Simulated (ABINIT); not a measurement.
Related calculations, starting from SnO2 (Cassiterite).

```
Sn O
1.0
     4.73800    0.00000    0.00000
     0.00000    4.73800    0.00000
     0.00000    0.00000    3.18650
Sn O
2 4
Direct
  0.00000 0.00000 0.00000
  0.50000 0.50000 0.50000
  0.30543 0.30543 0.00000
  0.19457 0.80543 0.50000
  0.69457 0.69457 0.00000
  0.80543 0.19457 0.50000
```

Geometry: measured (diffraction), ions relaxed with PBE. The runs that relaxed it are not among those shown.

Gaps on the mesh. One mesh (4×4×4), Godby-Needs plasmon pole, bands up to a fixed energy, so that their count changes with the cell; biaxial strain per length. The ions were relaxed in each strained cell. Program: ABINIT 10.8.3.

```tsv
run	strain (%)	PBE gap (eV)	G0W0 gap (eV)
-2 %	-2	1.678	3.241
-1 %	-1	1.456	2.961
+0 %	0	1.247	2.697
+2 %	2	0.876	2.207
```

**Question.** Fit the last column against the strain by a parabola and predict the withheld run, +1 % (strain = 1). How good is the prediction?

A parabola y = a + b x + c x² by least squares on 4 rows; the slopes between neighbouring rows, -0.2800, -0.2640 and -0.2450 eV per %, show how far the series bends.

G0W0: 2.696 −0.2584 x +0.0069 x² eV, with an r.m.s. residual of 0.000 eV. It predicts 2.445 eV; the run gave 2.441 eV, a miss of −0.004 eV, 0 % of the range of the series. The prediction is good.

At zero strain the slopes are −200 (PBE) and −258 (G0W0) meV per %.

Limits: not at the basis limit; no spin-orbit coupling; coarse k mesh.

Measured cost of this study's runs, whether or not they are used above (ABINIT, PBE, SnO2, 6 atoms, cutoff 42 Ha), all on 8 MPI ranks of Arm Neoverse N1, shared host:

| run | k-mesh | bands | screening cutoff | frequencies | runs | wall time |
| --- | --- | --- | --- | --- | --- | --- |
| SCF | 4×4×6 | – | – | – | 5 | 56 to 69 s each |
| states at fixed density | 4×4×4 | 116 to 122 | – | – | 5 | 96 s to 2.1 min each |
| screening | 4×4×4 | 106 to 112 | 4.8 Ha | plasmon pole | 5 | 4.1 to 6.7 min each |
| G0W0 self-energy | 4×4×4 | 106 to 112 | 4.8 Ha | plasmon pole | 5 | 11 to 13 s each |

Each time is that of one step. Some steps read the files of earlier runs, which need not all be listed here.

[Paths, hosts, dates, memory and timing lines, banners, echoed tables and standing remarks are left out of the program output.]

[Logs are printed without paths, hosts, clocks, repeated set-up lines and the standing remarks that a program may print on its own settings, such as how far it seeks lower states.]

[Runs of the session that timed out or met a known fault of the program may be left out.]

[Hosts, paths, dates, database ids (printed as entryN), source tags and the programs' standing remarks are cut or masked in the printed files.]

[G0W0 gaps are taken among the corrected bands and points alone; a level outside them can change the order at an edge.]

[Where the unnamed code stands beside ABINIT at settings called matched, ABINIT's density can come from a denser mesh and the files from another edition; pairs whose starting gaps differed by over 0.03 eV were left out, so agreement reads better than it is.]
